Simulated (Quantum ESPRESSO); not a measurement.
# Grüneisen parameters and expansion of CaS (Fm-3m)

Aim: how the vibrations of CaS shift with volume, and the expansion that follows.

Experimental results on record:
- heat capacity C_P per formula unit 47.4 J/mol/K near room temperature (given in “High-Throughput Prediction of Finite-Temperature Properties using the Quasi-Harmonic Approximation”, 2016, arXiv:1603.06924)

Calculated with Quantum ESPRESSO 7.5; DFT LDA, scalar-relativistic, plane waves, GBRV ultrasoft pseudopotentials.

The database entry behind the starting cell differs from later determinations by our own check (0.1 to 0.3 % short, probably kX units), so it need not match the best structure at ambient conditions.

### Step 1. The structure

Symmetry: Fm-3m, No. 225, cubic system. The conventional cell has a = 5.686 Å, b = 5.686 Å, c = 5.686 Å, α = 90.00°, β = 90.00°, γ = 90.00°. Ca has 6 S at 2.84 Å nearest. Nearest to S lie 6 Ca at 2.84 Å. Farther neighbours and most contacts between anions are not listed.

Coordinates:

```cif
data_structure
_symmetry_space_group_name_H-M 'Fm-3m'
_symmetry_Int_Tables_number 225
_cell_length_a 5.6860
_cell_length_b 5.6860
_cell_length_c 5.6860
_cell_angle_alpha 90.000
_cell_angle_beta 90.000
_cell_angle_gamma 90.000
_cell_volume 183.83
loop_
_atom_site_label
_atom_site_type_symbol
_atom_site_symmetry_multiplicity
_atom_site_Wyckoff_symbol
_atom_site_fract_x
_atom_site_fract_y
_atom_site_fract_z
_atom_site_occupancy
Ca1 Ca 4 a 0.00000 0.00000 0.00000 1
S1 S 4 b 0.50000 0.00000 0.00000 1
```

### Step 2. Probe on a coarse mesh

Before spending time, one coarse run tells the gap and the pressure of the starting cell.

The input, probe.in:

```
&control
   calculation = 'scf'
   prefix = 'x'
   outdir = './tmp'
   pseudo_dir = './pseudo'
   tprnfor = .true.
   tstress = .true.
   verbosity = 'high'
/
&system
   ibrav = 0
   nat = 2
   ntyp = 2
   ecutwfc = 40.0
   ecutrho = 240.0
   occupations = 'smearing'
   smearing = 'gaussian'
   degauss = 0.01
/
&electrons
   conv_thr = 1.0d-07
   mixing_beta = 0.7
   electron_maxstep = 100
/
ATOMIC_SPECIES
 Ca     40.0780  Ca.upf
 S      32.0600  S.upf
CELL_PARAMETERS angstrom
     0.000000000    2.843000000    2.843000000
     2.843000000    0.000000000    2.843000000
     2.843000000    2.843000000    0.000000000
ATOMIC_POSITIONS crystal
 Ca     0.000000000   0.000000000   0.000000000
 S      0.500000000   0.500000000   0.500000000
K_POINTS automatic
 6 6 6 0 0 0
```

Run with:

```console
$ OMP_NUM_THREADS=1 mpirun -n 4 pw.x -nk 4 -in probe.in > probe.out
```

Log:

```text
Program PWSCF v.7.5

     This program is part of the open-source Quantum ESPRESSO suite
     for quantum simulation of materials; please cite
         "P. Giannozzi et al., J. Phys.:Condens. Matter 21 395502 (2009);
         "P. Giannozzi et al., J. Phys.:Condens. Matter 29 465901 (2017);
         "P. Giannozzi et al., J. Chem. Phys. 152 154105 (2020);
     in publications or presentations arising from this work. More details at

     Message from routine setup:
     using ibrav=0 with symmetry is DISCOURAGED, use correct ibrav instead

     G-vector sticks info
     --------------------
     sticks:   dense  smooth     PW     G-vecs:    dense   smooth      PW
     Sum         955     649    199                19579    10657    1837

     Using Slab Decomposition

     bravais-lattice index     =            0
     lattice parameter (alat)  =       7.5979  a.u.
     unit-cell volume          =     310.1396 (a.u.)^3
     number of atoms/cell      =            2
     number of atomic types    =            2
     number of electrons       =        16.00
     number of Kohn-Sham states=           12
     kinetic-energy cutoff     =      40.0000  Ry
     charge density cutoff     =     240.0000  Ry
     scf convergence threshold =      1.0E-07
     mixing beta               =       0.7000
     number of iterations used =            8  plain     mixing
     Exchange-correlation=  SLA  PZ   NOGX NOGC
                           (   1   1   0   0   0   0   0)

     celldm(1)=   7.597850  celldm(2)=   0.000000  celldm(3)=   0.000000
     celldm(4)=   0.000000  celldm(5)=   0.000000  celldm(6)=   0.000000

     crystal axes: (cart. coord. in units of alat)
               a(1) = (   0.000000   0.707107   0.707107 )
               a(2) = (   0.707107   0.000000   0.707107 )
               a(3) = (   0.707107   0.707107   0.000000 )

     reciprocal axes: (cart. coord. in units 2 pi/alat)
               b(1) = ( -0.707107  0.707107  0.707107 )
               b(2) = (  0.707107 -0.707107  0.707107 )
               b(3) = (  0.707107  0.707107 -0.707107 )

     PseudoPot. # 1 for Ca read from file:
     ./pseudo/Ca.upf
     Pseudo is Ultrasoft + core correction, Zval = 10.0
     Using radial grid of  845 points,  6 beta functions with:
                l(1) =   0
                l(2) =   0
                l(3) =   1
                l(4) =   1
                l(5) =   2
                l(6) =   2
     Q(r) pseudized with  8 coefficients,  rinner =    1.500   1.500   1.500
                                                       1.500   1.500

     PseudoPot. # 2 for S  read from file:
     ./pseudo/S.upf
     Pseudo is Ultrasoft + core correction, Zval =  6.0
     Using radial grid of  907 points,  6 beta functions with:
                l(1) =   0
                l(2) =   0
                l(3) =   1
                l(4) =   1
                l(5) =   2
                l(6) =   2
     Q(r) pseudized with  8 coefficients,  rinner =    1.300   1.300   1.300
                                                       1.300   1.300

     atomic species   valence    mass     pseudopotential
     Ca               10.00    40.07800     Ca( 1.00)
     S                 6.00    32.06000     S ( 1.00)

     48 Sym. Ops., with inversion, found

                                    s                        frac. trans.

      isym =  1     identity

 cryst.   s( 1) = (     1          0          0      )
                  (     0          1          0      )
                  (     0          0          1      )

 cart.    s( 1) = (  1.0000000 -0.0000000  0.0000000 )
                  ( -0.0000000  1.0000000  0.0000000 )
                  ( -0.0000000  0.0000000  1.0000000 )

      isym =  2     180 deg rotation - cart. axis [0,0,1]

 cryst.   s( 2) = (     0          1         -1      )
                  (     1          0         -1      )
                  (     0          0         -1      )

 cart.    s( 2) = ( -1.0000000  0.0000000  0.0000000 )
                  (  0.0000000 -1.0000000  0.0000000 )
                  (  0.0000000 -0.0000000  1.0000000 )

      isym =  3     180 deg rotation - cart. axis [0,1,0]

 cryst.   s( 3) = (     0         -1          1      )
                  (     0         -1          0      )
                  (     1         -1          0      )

 cart.    s( 3) = ( -1.0000000 -0.0000000 -0.0000000 )
                  (  0.0000000  1.0000000 -0.0000000 )
                  (  0.0000000  0.0000000 -1.0000000 )

      isym =  4     180 deg rotation - cart. axis [1,0,0]

 cryst.   s( 4) = (    -1          0          0      )
                  (    -1          0          1      )
                  (    -1          1          0      )

 cart.    s( 4) = (  1.0000000  0.0000000 -0.0000000 )
                  ( -0.0000000 -1.0000000 -0.0000000 )
                  ( -0.0000000 -0.0000000 -1.0000000 )

      isym =  5     180 deg rotation - cart. axis [1,1,0]

 cryst.   s( 5) = (    -1          0          1      )
[...]
cart.    s( 5) = ( -0.0000000  1.0000000 -0.0000000 )
[...]
isym =  6     180 deg rotation - cart. axis [1,-1,0]

 cryst.   s( 6) = (     0         -1          0      )
[...]
cart.    s( 6) = (  0.0000000 -1.0000000 -0.0000000 )
[...]
isym =  7      90 deg rotation - cart. axis [0,0,-1]

 cryst.   s( 7) = (     0          1          0      )
[...]
cart.    s( 7) = (  0.0000000  1.0000000  0.0000000 )
[...]
isym =  8      90 deg rotation - cart. axis [0,0,1]

 cryst.   s( 8) = (     1          0         -1      )
[...]
cart.    s( 8) = ( -0.0000000 -1.0000000  0.0000000 )
[...]
isym =  9     180 deg rotation - cart. axis [1,0,1]

 cryst.   s( 9) = (    -1          1          0      )
[...]
cart.    s( 9) = (  0.0000000  0.0000000  1.0000000 )
[...]
isym = 10     180 deg rotation - cart. axis [-1,0,1]

 cryst.   s(10) = (     0          0         -1      )
[...]
cart.    s(10) = ( -0.0000000  0.0000000 -1.0000000 )
[...]
isym = 11      90 deg rotation - cart. axis [0,1,0]

 cryst.   s(11) = (     0          0          1      )
[...]
cart.    s(11) = ( -0.0000000 -0.0000000  1.0000000 )
[...]
isym = 12      90 deg rotation - cart. axis [0,-1,0]

 cryst.   s(12) = (     1         -1          0      )
[...]
10.8638  11.7507  11.8824  11.8824

     occupation numbers
     1.0000   1.0000   1.0000   1.0000   1.0000   1.0000   1.0000   1.0000
     0.0000   0.0000   0.0000   0.0000

          k = 0.2357 0.0000-0.0000 (  1319 PWs)   bands (ev):

   -32.9567 -14.2247 -14.1952 -14.1952  -5.2380   4.4795   5.5168   5.5168
     9.2191  10.4017  10.7628  10.7657

     occupation numbers
     1.0000   1.0000   1.0000   1.0000   1.0000   1.0000   1.0000   1.0000
     0.0000   0.0000   0.0000   0.0000

          k = 0.3536 0.1179-0.1179 (  1330 PWs)   bands (ev):

   -32.9515 -14.2876 -14.2054 -14.2042  -4.9477   3.6117   4.9089   5.1100
     9.3111  11.2108  11.2608  11.7854

     occupation numbers
     1.0000   1.0000   1.0000   1.0000   1.0000   1.0000   1.0000   1.0000
     0.0000   0.0000   0.0000   0.0000

          k =-0.2357-0.4714 0.4714 (  1324 PWs)   bands (ev):

   -32.9473 -14.3382 -14.2188 -14.2060  -4.6797   3.0034   4.4302   4.7336
    10.2021  11.7822  12.0115  12.2820

     occupation numbers
     1.0000   1.0000   1.0000   1.0000   1.0000   1.0000   1.0000   1.0000
     0.0000   0.0000   0.0000   0.0000

          k =-0.1179-0.3536 0.3536 (  1323 PWs)   bands (ev):

   -32.9483 -14.3266 -14.2254 -14.1965  -4.7252   3.1106   4.5297   4.6965
    10.6378  11.2919  11.6707  12.0060

     occupation numbers
     1.0000   1.0000   1.0000   1.0000   1.0000   1.0000   1.0000   1.0000
     0.0000   0.0000   0.0000   0.0000

          k = 0.0000-0.2357 0.2357 (  1341 PWs)   bands (ev):

[...]
occupation numbers
[...]
k = 0.4714 0.0000-0.0000 (  1331 PWs)   bands (ev):

[...]
occupation numbers
[...]
k =-0.1179-0.5893 0.5893 (  1325 PWs)   bands (ev):

[...]
occupation numbers
[...]
k =-0.0000-0.4714 0.4714 (  1316 PWs)   bands (ev):

[...]
occupation numbers
[...]
k =-0.7071 0.0000 0.0000 (  1298 PWs)   bands (ev):

   -32.9443 -14.3148 -14.2347 -14.2347  -4.8287   3.5162   5.0212   5.0212
     7.9856  11.3184  11.6199  12.4909

     occupation numbers
     1.0000   1.0000   1.0000   1.0000   1.0000   1.0000   1.0000   1.0000
     0.0000   0.0000   0.0000   0.0000

          k =-0.2357-0.4714 0.7071 (  1329 PWs)   bands (ev):

   -32.9473 -14.3046 -14.2398 -14.2116  -4.7743   3.3999   4.5677   4.7022
     9.6073  11.3858  11.8807  12.0509

     occupation numbers
     1.0000   1.0000   1.0000   1.0000   1.0000   1.0000   1.0000   1.0000
     0.0000   0.0000   0.0000   0.0000

          k =-0.1179-0.3536 0.5893 (  1324 PWs)   bands (ev):

   -32.9453 -14.3081 -14.2553 -14.2218  -4.6864   3.4485   4.1517   4.5659
    10.5677  10.6879  12.1775  12.3348

     occupation numbers
     1.0000   1.0000   1.0000   1.0000   1.0000   1.0000   1.0000   1.0000
     0.0000   0.0000   0.0000   0.0000

          k =-0.7071 0.2357 0.0000 (  1312 PWs)   bands (ev):

   -32.9443 -14.2948 -14.2547 -14.2428  -4.7375   3.7336   4.3967   4.4180
     9.3316  11.5834  11.5910  12.2431

     occupation numbers
     1.0000   1.0000   1.0000   1.0000   1.0000   1.0000   1.0000   1.0000
     0.0000   0.0000   0.0000   0.0000

     the Fermi energy is     7.0772 ev

!    total energy              =     -99.33067388 Ry
     estimated scf accuracy    <          9.9E-09 Ry
     smearing contrib. (-TS)   =      -0.00000000 Ry
     internal energy E=F+TS    =     -99.33067388 Ry

     The total energy is F=E-TS. E is the sum of the following terms:
     one-electron contribution =     -27.72398769 Ry
     hartree contribution      =      18.84150105 Ry
     xc contribution           =     -20.24712629 Ry
     ewald contribution        =     -70.20106094 Ry

     convergence has been achieved in   7 iterations

     Forces acting on atoms (cartesian axes, Ry/au):

     atom    1 type  1   force =     0.00000000   -0.00000000    0.00000000
     atom    2 type  2   force =    -0.00000000    0.00000000   -0.00000000
     The non-local contrib.  to forces
     atom    1 type  1   force =     0.00000000    0.00000000    0.00000000
     atom    2 type  2   force =    -0.00000000   -0.00000000    0.00000000
     The ionic contribution  to forces
     atom    1 type  1   force =    -0.00000000   -0.00000000   -0.00000000
     atom    2 type  2   force =    -0.00000000    0.00000000   -0.00000000
     The local contribution  to forces
     atom    1 type  1   force =    -0.00000000   -0.00000000   -0.00000000
     atom    2 type  2   force =     0.00000000    0.00000000    0.00000000
     The core correction contribution to forces
     atom    1 type  1   force =     0.00000000    0.00000000   -0.00000000
     atom    2 type  2   force =     0.00000000   -0.00000000    0.00000000
     The Hubbard contrib.    to forces
     atom    1 type  1   force =     0.00000000    0.00000000    0.00000000
     atom    2 type  2   force =     0.00000000    0.00000000    0.00000000
     The SCF correction term to forces
     atom    1 type  1   force =    -0.00000000    0.00000000    0.00000000
     atom    2 type  2   force =    -0.00000000   -0.00000000   -0.00000000

     Total force =     0.000000     Total SCF correction =     0.000000

     Computing stress (Cartesian axis) and pressure

          total   stress  (Ry/bohr**3)                   (kbar)     P=      -38.47
  -0.00026154   0.00000000  -0.00000000          -38.47        0.00       -0.00
   0.00000000  -0.00026154  -0.00000000            0.00      -38.47       -0.00
  -0.00000000  -0.00000000  -0.00026154           -0.00       -0.00      -38.47

     kinetic stress (kbar)   8927.27      0.00      0.00
                                0.00   8927.27      0.00
                                0.00      0.00   8927.27

     local   stress (kbar)  -2356.35     -0.00      0.00
                               -0.00  -2356.35      0.00
                                0.00      0.00  -2356.35

     nonloc. stress (kbar)   4052.02      0.00      0.00
                                0.00   4052.02      0.00
                                0.00      0.00   4052.02

     hartree stress (kbar)   2978.96      0.00      0.00
                                0.00   2978.96      0.00
                                0.00      0.00   2978.96

     exc-cor stress (kbar)    170.13      0.00      0.00
                                0.00    170.13      0.00
                                0.00      0.00    170.13

     corecor stress (kbar)  -2711.28      0.00     -0.00
                                0.00  -2711.28      0.00
                               -0.00      0.00  -2711.28

     ewald   stress (kbar) -11099.23     -0.00      0.00
                               -0.00 -11099.23      0.00
                                0.00      0.00 -11099.23

     hubbard stress (kbar)      0.00      0.00      0.00
                                0.00      0.00      0.00
                                0.00      0.00      0.00

     DFT-D   stress (kbar)      0.00      0.00      0.00
[...]
XDM     stress (kbar)      0.00      0.00      0.00
[...]
dft-nl  stress (kbar)      0.00      0.00      0.00
                                0.00      0.00      0.00
                                0.00      0.00      0.00

     TS-vdW  stress (kbar)      0.00      0.00      0.00
                                0.00      0.00      0.00
                                0.00      0.00      0.00

     MDB     stress (kbar)      0.00      0.00      0.00
                                0.00      0.00      0.00
                                0.00      0.00      0.00

     3D-RISM stress (kbar)      0.00      0.00      0.00
                                0.00      0.00      0.00
                                0.00      0.00      0.00

     Writing all to output data dir ./tmp/x.save/ :
     XML data file, charge density, pseudopotentials, collected wavefunctions

   JOB DONE.
```

Run time: 2.6 s. Hardware: 4 MPI ranks of Arm Neoverse V1, shared host.

Numbers from this step:

```yaml
volume_per_atom: 22.98 Å³
pressure: -3.847 GPa
gap_on_the_k_mesh: 2.140 eV
```

The start is under -3.8 GPa at this level and looks like an insulator or semiconductor on this mesh.

[end of part 1 of 8]

[Logs are printed without paths, hosts, clocks, repeated set-up lines and the standing remarks that a program may print on its own settings, such as how far it seeks lower states.]

[Hosts, paths, dates, database ids (printed as entryN), source tags and the programs' standing remarks are cut or masked in the printed files.]

[A step with changed settings may run another functional than the one named; its input shows which.]

[Of the runs on displaced cells, only some may be shown.]
